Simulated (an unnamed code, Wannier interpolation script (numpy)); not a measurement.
# LuAs: Hall response under strain

How sensitive is the Hall response of LuAs to the lattice?

Main program and level: unnamed code; LDA, plane waves, spinors with spin–orbit coupling; Wannier interpolation.

This is a report of a sequence of runs, with most program output left out.

## Step 1: The starting structure

The structure is cubic, space group Fm-3m (No. 225). Conventional cell: a = 5.676 Å, b = 5.676 Å, c = 5.676 Å, α = 90.00°, β = 90.00°, γ = 90.00°. Nearest to Lu lie 6 As at 2.84 Å. As has 6 Lu at 2.84 Å nearest. Farther neighbours are not listed.

The cell is taken from the Materials Project. The cell comes from a database of computed structures and need not be a phase that has been made.

## Step 2: Self-consistent run, the unnamed code

Without spin–orbit coupling the spin Hall conductivity of a non-magnetic crystal vanishes, so the run uses two-component states. It also sets the energy scale for the windows of the Wannier step. A path through the zone is solved too, as a test for the model.

Contents of input.yaml:

```yaml
crystal:
  lattice:
    - [0.0, 2.838190747, 2.838190747]
    - [2.838190747, 0.0, 2.838190747]
    - [2.838190747, 2.838190747, 0.0]
  atoms:
    - { symbol: Lu, position: [0.5, 0.5, 0.5] }
    - { symbol: As, position: [0.0, 0.0, 0.0] }
kpoints:
  mp_grid: { grid: [6, 6, 6] }
  band_path:
    path:
      - [0.0, 0.0, 0.0]
      - [0.5, 0.0, 0.5]
      - [0.625, 0.25, 0.625]
      - [0.375, 0.375, 0.75]
      - [0.0, 0.0, 0.0]
      - [0.5, 0.5, 0.5]
    npoints: 15
scf:
  occupations: { method: fermi_dirac, width: 0.05 }
  n_extra_bands: 20
  max_iter: 120
hamiltonian:
  xc: lda
magnetization:
  noncollinear: true
  spin_orbit: true
output:
  write_bands: true
  eigenvalues: true
checkpoint:
  write: ck
```

Launch:

```
$ dft run input.yaml --threads 2 --pin off --max-ram 5120MiB --backend cpu --events-out ev --progress --plain --runs-dir out
```

It took 35 s on 2 threads of Arm Neoverse N1, shared host; peak memory 0.54 GiB; 69 s of CPU time.

Numbers from this step:

```
Fermi energy : 13.00 eV
```

The run, held to time reversal, converged; its Fermi energy lies at 13.00 eV on this program's zero.

## Step 3: The Wannier set

The dense sums are done on a tight-binding model made from this coarse mesh. The frozen window covers the Fermi energy, where the model has to be best; the outer window reaches high to give the trial orbitals states to project on.

Trial orbitals: Lu 6s, Lu 6p, Lu 5d, Lu 4f, As 4s and As 4p (40 spinor functions). The windows are counted from the Fermi energy of the run before: outer to 30.9 eV above it, frozen to 3.0 eV.

input.yaml, the sections that differ from step 2:

```yaml
kpoints:
  mp_grid: { grid: [6, 6, 6] }
checkpoint:
  read: ck
output:
  wannier:
    kmesh: [4, 4, 4]
    projections:
      - { species: Lu, l: s, shell: 6 }
      - { species: Lu, l: p, shell: 6 }
      - { species: Lu, l: d, shell: 5 }
      - { species: Lu, l: f, shell: 4 }
      - { species: As, l: s, shell: 4 }
      - { species: As, l: p, shell: 4 }
    seedname: w
    disentanglement:
      window: [1.43, 43.89]
      frozen_window: [1.43, 16.0]
      conv_tol: 1.0e-07
      mix: 1.0
    minimise: true
    conv_tol: 1.0e-05
    max_iter: 1500
    write_tb: true
# crystal, scf, hamiltonian, magnetization: as in step 2
```

It took 86 s on 2 threads; peak memory 0.86 GiB.

This step gave:

| Quantity | Value |
| --- | --- |
| gauge-invariant spread | 29.74 Å² |
| total spread | 37.22 Å² |
| line searches of the spread | 129 |
| subspace iterations | 47 |
| mean miss of frozen states between mesh points | 0.01948 eV |

## Step 4: Berry-phase sums

Now the model is summed over the zone. Several meshes show the convergence; the finer ones use the symmetry of the state to skip equivalent points.

A script picks the subspace from the projections, lowers the spread by a short descent, and takes spin and orbital operators from the orthonormalised projections. Pairs of states closer than 0.02 eV are damped in the spin and orbital sums (the key broadening serves the optics alone). Meshes are rounded to multiples of the Wannier mesh, and the results are averaged over the point group, which imposes its zeros and equalities. The tops of the windows are set anew from the energies on the Wannier mesh. 

Contents of berry.in:

```
seed = w
model = projections
fermi_energy = 13.00146
temperature = 300
threads = 2
electrons = 22
meshes = 20 20 20  44 44 44  64 64 64
reduce_mesh = true
outer_window = 1.43 43.80
frozen_window = 1.43 16.00
subspace_iterations = 15
spread_steps = 150
start = atomic
broadening = 0.2
bands_file = bands.tsv
path = 0 0 0  0.5 0 0.5  0.625 0.25 0.625  0.375 0.375 0.75  0 0 0  0.5 0.5 0.5
check_window = 1.5
```

Launch:

```
$ python berry.py berry.in
```

Wall time 96 s (2 threads); peak memory 0.43 GiB; 3 min of CPU time.

Counting electrons on the dense mesh moves the Fermi energy by +158 meV from the typed one; the mesh and smearing of the self-consistent run and the miss of the model all enter. All sums of the script use the moved value.

The model follows the run's bands within 1.5 eV of the Fermi energy to 45 meV r.m.s. and 240 meV at worst, inside the 50 and 400 meV that were set as limits.

On the meshes from coarse to fine the spin Hall component z:xy at 300 K reads 44, 43 and 41 (hbar/e) S/cm. The last step changes it by about 5 %.

T = 300 K, mesh [64, 64, 64]. Table of spin Hall conductivity, z:xy = x:yz = y:zx by shift of the Fermi energy, zero at the neutral filling:

| shift of the Fermi energy (eV) | spin Hall conductivity, z:xy = x:yz = y:zx ((hbar/e) S/cm) |
| --- | --- |
| -1.50 | 88.1 |
| -1.40 | 64 |
| -1.35 | 49.5 |
| -1.25 | 14.1 |
| -1.20 | -9.1 |
| -1.10 | -63.8 |
| -1.00 | -107 |
| -0.95 | -113 |
| -0.85 | -101 |
| -0.75 | -59.8 |
| -0.70 | -26 |
| -0.60 | 68.5 |
| -0.55 | 90.7 |
| -0.45 | 59.9 |
| -0.35 | 45.8 |
| -0.30 | 44.4 |
| -0.20 | 43.1 |
| -0.10 | 43.7 |
| -0.05 | 42 |
| 0.00 | 40.7 |
| 0.05 | 38.3 |
| 0.10 | 33.9 |
| 0.20 | 24.2 |
| 0.30 | 9.2 |
| 0.35 | 2.7 |
| 0.45 | -13.2 |
| 0.55 | -23.7 |
| 0.60 | -30.1 |
| 0.70 | -37.7 |
| 0.75 | -45.8 |
| 0.85 | -55.2 |
| 0.95 | -57.9 |
| 1.00 | -58.8 |
| 1.10 | -61 |
| 1.20 | -64.1 |
| 1.25 | -66 |
| 1.35 | -70.2 |
| 1.40 | -70.6 |
| 1.50 | -80.4 |

## Step 5: Self-consistent run, the unnamed code

The cell is changed (axial strain +0.080, counted from the unstrained cell), and the chain is run anew.

The cell differs from the one that the last finished run ended in (a 4.014 → 4.105 Å, b 4.014 → 4.105 Å, c 4.014 → 3.862 Å, α 60.0 → 61.9°, β 60.0 → 61.9°, γ 60.0 → 56.1°).

input.yaml, the sections that differ from step 3:

```yaml
crystal:
  lattice:
    - [0.0, 2.73105032, 3.06524601]
    - [2.73105032, 0.0, 3.06524601]
    - [2.73105032, 2.73105032, 0.0]
  atoms:
    - { symbol: Lu, position: [0.5, 0.5, 0.5] }
    - { symbol: As, position: [0.0, 0.0, 0.0] }
kpoints:
  mp_grid: { grid: [7, 7, 7] }
  band_path:
    path:
      - [0.0, 0.0, 0.0]
      - [0.0, 0.5, 0.5]
      - [0.25, 0.75, 0.5]
      - [0.0, 0.5, 0.0]
      - [0.0, 0.0, 0.0]
      - [0.5, 0.5, 0.0]
    npoints: 15
output:
  write_bands: true
  eigenvalues: true
checkpoint:
  write: ck
# scf, hamiltonian, magnetization: as in step 3
```

Launch:

```
$ dft run input.yaml --threads 2 --pin off --max-ram 5120MiB --backend cpu --events-out ev --progress --plain --runs-dir out
```

Wall time 48 s (2 threads); peak memory 0.6 GiB.

Read from the output:

```
Fermi energy : 13.16 eV
```

The run, held to time reversal, converged; its Fermi energy lies at 13.16 eV on this program's zero.

## Step 6: Wannier functions

The Wannier step is made anew for this run.

Trial orbitals: Lu 6s, Lu 6p, Lu 5d, Lu 4f, As 4s and As 4p (40 spinor functions). The windows are counted from the Fermi energy of the run before: outer to 30.9 eV above it, frozen to 3.0 eV.

input.yaml, the sections that differ from step 5:

```yaml
kpoints:
  mp_grid: { grid: [7, 7, 7] }
checkpoint:
  read: ck
output:
  wannier:
    kmesh: [4, 4, 4]
    projections:
      - { species: Lu, l: s, shell: 6 }
      - { species: Lu, l: p, shell: 6 }
      - { species: Lu, l: d, shell: 5 }
      - { species: Lu, l: f, shell: 4 }
      - { species: As, l: s, shell: 4 }
      - { species: As, l: p, shell: 4 }
    seedname: w
    disentanglement: { window: [1.38, 44.04], frozen_window: [1.38, 16.16] }
# crystal, scf, hamiltonian, magnetization: as in step 5
```

Wall time 99 s (2 threads); peak memory 0.92 GiB; 3.2 min of CPU time.

The run wrote the overlaps, projections and energies for the next step.

## Step 7: Berry-phase sums

The script again builds its own model from the overlaps and sums it.

Contents of berry.in:

```
seed = w
model = projections
fermi_energy = 13.15967
temperature = 300
threads = 2
electrons = 22
meshes = 16 16 16  32 32 32  48 48 48
reduce_mesh = true
outer_window = 1.38 43.43
frozen_window = 1.38 16.16
subspace_iterations = 15
spread_steps = 150
start = atomic
l_leaves_out = 2  # p shells of the metals
broadening = 0.1
bands_file = bands.tsv
path = 0 0 0  0 0.5 0.5  0.25 0.75 0.5  0 0.5 -0  0 0 0  0.5 0.5 0
check_window = 1.5
```

Launch:

```
$ python berry.py berry.in
```

It took 96 s on 2 threads; peak memory 0.49 GiB; 2.8 min of CPU time.

Counting electrons on the dense mesh moves the Fermi energy by +26 meV from the typed one; the mesh and smearing of the self-consistent run and the miss of the model all enter. All sums of the script use the moved value.

The model follows the run's bands within 1.5 eV of the Fermi energy to 43 meV r.m.s. and 242 meV at worst, inside the 50 and 400 meV that were set as limits.

On the meshes from coarse to fine the spin Hall component z:xy at 300 K reads -258, -313 and -297 (hbar/e) S/cm. The last step changes it by about 5 %.

## Step 8: The state with spin–orbit coupling, the unnamed code

The cell is changed (volume strain -0.060, counted from the unstrained cell), and the chain is run anew.

The cell differs from the one that the last finished run ended in (a 4.105 → 3.932 Å, b 4.105 → 3.932 Å, c 3.862 → 3.932 Å, α 61.9 → 60.0°, β 61.9 → 60.0°, γ 56.1 → 60.0°).

input.yaml, the sections that differ from step 6:

```yaml
crystal:
  lattice:
    - [0.0, 2.78025223, 2.78025223]
    - [2.78025223, 0.0, 2.78025223]
    - [2.78025223, 2.78025223, 0.0]
  atoms:
    - { symbol: Lu, position: [0.5, 0.5, 0.5] }
    - { symbol: As, position: [0.0, 0.0, 0.0] }
kpoints:
  mp_grid: { grid: [7, 7, 7] }
  band_path:
    path:
      - [0.0, 0.0, 0.0]
      - [0.5, 0.0, 0.5]
      - [0.625, 0.25, 0.625]
      - [0.375, 0.375, 0.75]
      - [0.0, 0.0, 0.0]
      - [0.5, 0.5, 0.5]
    npoints: 15
output:
  write_bands: true
  eigenvalues: true
checkpoint:
  write: ck
# scf, hamiltonian, magnetization: as in step 6
```

Launch:

```
$ dft run input.yaml --threads 2 --pin off --max-ram 5120MiB --backend cpu --events-out ev --progress --plain --runs-dir out
```

Run time: 37 s. Hardware: 2 threads; peak memory 0.53 GiB.

This step gave:

```yaml
fermi_energy: 14.09 eV
```

The run, held to time reversal, converged; its Fermi energy lies at 14.09 eV on this program's zero.

## Step 9: Overlaps and projections

Trial orbitals: Lu 6s, Lu 6p, Lu 5d, Lu 4f, As 4s and As 4p (40 spinor functions). The windows are counted from the Fermi energy of the run before: outer to 32.2 eV above it, frozen to 3.0 eV.

input.yaml, the sections that differ from step 8:

```yaml
kpoints:
  mp_grid: { grid: [7, 7, 7] }
checkpoint:
  read: ck
output:
  wannier:
    kmesh: [4, 4, 4]
    projections:
      - { species: Lu, l: s, shell: 6 }
      - { species: Lu, l: p, shell: 6 }
      - { species: Lu, l: d, shell: 5 }
      - { species: Lu, l: f, shell: 4 }
      - { species: As, l: s, shell: 4 }
      - { species: As, l: p, shell: 4 }
    seedname: w
    disentanglement:
      window: [2.16, 46.27]
      frozen_window: [2.16, 17.09]
      conv_tol: 1.0e-07
      mix: 1.0
    minimise: true
    conv_tol: 1.0e-05
    max_iter: 1500
    write_tb: true
# crystal, scf, hamiltonian, magnetization: as in step 8
```

The job ended after 82 s (2 threads; peak memory 0.85 GiB).

Numbers from this step:

```
gauge-invariant spread                         : 29.18 Å²
total spread                                   : 36.42 Å²
line searches of the spread                    : 66
subspace iterations                            : 48
mean miss of frozen states between mesh points : 0.02015 eV
```

## Step 10: Sums over the zone

Contents of berry.in:

```
seed = w
model = projections
fermi_energy = 14.08735
temperature = 300
threads = 2
electrons = 22
meshes = 20 20 20  44 44 44  64 64 64
reduce_mesh = true
outer_window = 2.16 46.25
frozen_window = 2.16 17.09
subspace_iterations = 15
spread_steps = 150
start = atomic
l_leaves_out = 2  # p shells of the metals
broadening = 0.1
bands_file = bands.tsv
path = 0 0 0  0.5 0 0.5  0.625 0.25 0.625  0.375 0.375 0.75  0 0 0  0.5 0.5 0.5
check_window = 1.5
```

Launch:

```
$ python berry.py berry.in
```

Wall time 98 s (2 threads); peak memory 0.43 GiB.

The model misses the run's bands near the Fermi energy by more than 50 meV r.m.s. or 400 meV, so its sums are not taken as properties.

Read from the output:

* least singular value of the projections: 0.1067
* miss along the path near the Fermi energy, r.m.s.: 0.05316 eV
* miss along the path near the Fermi energy, largest: 0.2740 eV

## Step 11: The runs together

| run | spin Hall conductivity ((hbar/e) S/cm) | miss along the path near the Fermi energy, r.m.s. (eV) | core-minutes |
| --- | --- | --- | --- |
| unstrained | 41 | 0.0455 | 7.3 |
| axial strain +0.080 | -297 | 0.0430 | 8.1 |

The runs together, line z:xy. Table of spin Hall conductivity, z:xy by shift of the Fermi energy, zero at the neutral filling; values in (hbar/e) S/cm:

| shift of the Fermi energy (eV) | unstrained | axial strain +0.080 |
| --- | --- | --- |
| -1.50 | 88.1 | 326 |
| -1.35 | 49.5 | 332 |
| -1.20 | -9.1 | 302 |
| -1.05 | -90.6 | 250 |
| -0.95 | -113 | 204 |
| -0.80 | -84.3 | 113 |
| -0.65 | 19.4 | -58.1 |
| -0.50 | 75.8 | -284 |
| -0.35 | 45.8 | -406 |
| -0.20 | 43.1 | -483 |
| -0.05 | 42 | -374 |
| 0.00 | 40.7 | -297 |
| 0.05 | 38.3 | -230 |
| 0.20 | 24.2 | -165 |
| 0.35 | 2.7 | -167 |
| 0.50 | -16.6 | -189 |
| 0.65 | -30.3 | -220 |
| 0.80 | -50.5 | -271 |
| 0.95 | -57.9 | -223 |
| 1.05 | -59.8 | -167 |
| 1.20 | -64.1 | -131 |
| 1.35 | -70.2 | -124 |
| 1.50 | -80.4 | -171 |

The three components z:xy, x:yz and y:zx, in (ħ/e) S/cm:

```
                run  z:xy  x:yz  y:zx
         unstrained    41    41    41
axial strain +0.080  -297    71     8
```

## Step 12: Summary of results

| Property | Result |
| --- | --- |
| spin Hall conductivity z:xy, unstrained | 41 (hbar/e) S/cm |
| spin Hall conductivity z:xy, axial strain +0.080 | -297 (hbar/e) S/cm |

**Reading.** The component that moves most, z:xy, spans -297 to 41 (ħ/e) S/cm over the 2 runs whose values stand. Atoms moved with the cell and were not relaxed. The key l_leaves_out is set in some of the runs alone, so the orbital Hall values in their logs rest on different operators. Some of the Wannier steps also ran the program's own minimisation, which adds to their cost and isn't used in the sums. Axial strain changes the main axis by the stated share at fixed volume. Only the intrinsic part is computed; wherever there are carriers, scattering adds side-jump and skew parts of either sign. The cell comes from a database of computed structures and need not be a phase that has been made.

[Logs and program files are shortened in this print: banners, set-up blocks, solver, clock and traceback lines can be left out without a mark of their own.]

[Logs are printed without paths, hosts, clocks, repeated set-up lines and the standing remarks that a program may print on its own settings, such as how far it seeks lower states.]

[Hosts, paths, dates, database ids (printed as entryN), source tags and the programs' standing remarks are cut or masked in the printed files.]

[Where a cell is said to come from a database of computed structures, the database is the Materials Project.]

[Lattice constants of own cells that a recipe calls measured were typed without a cited source.]
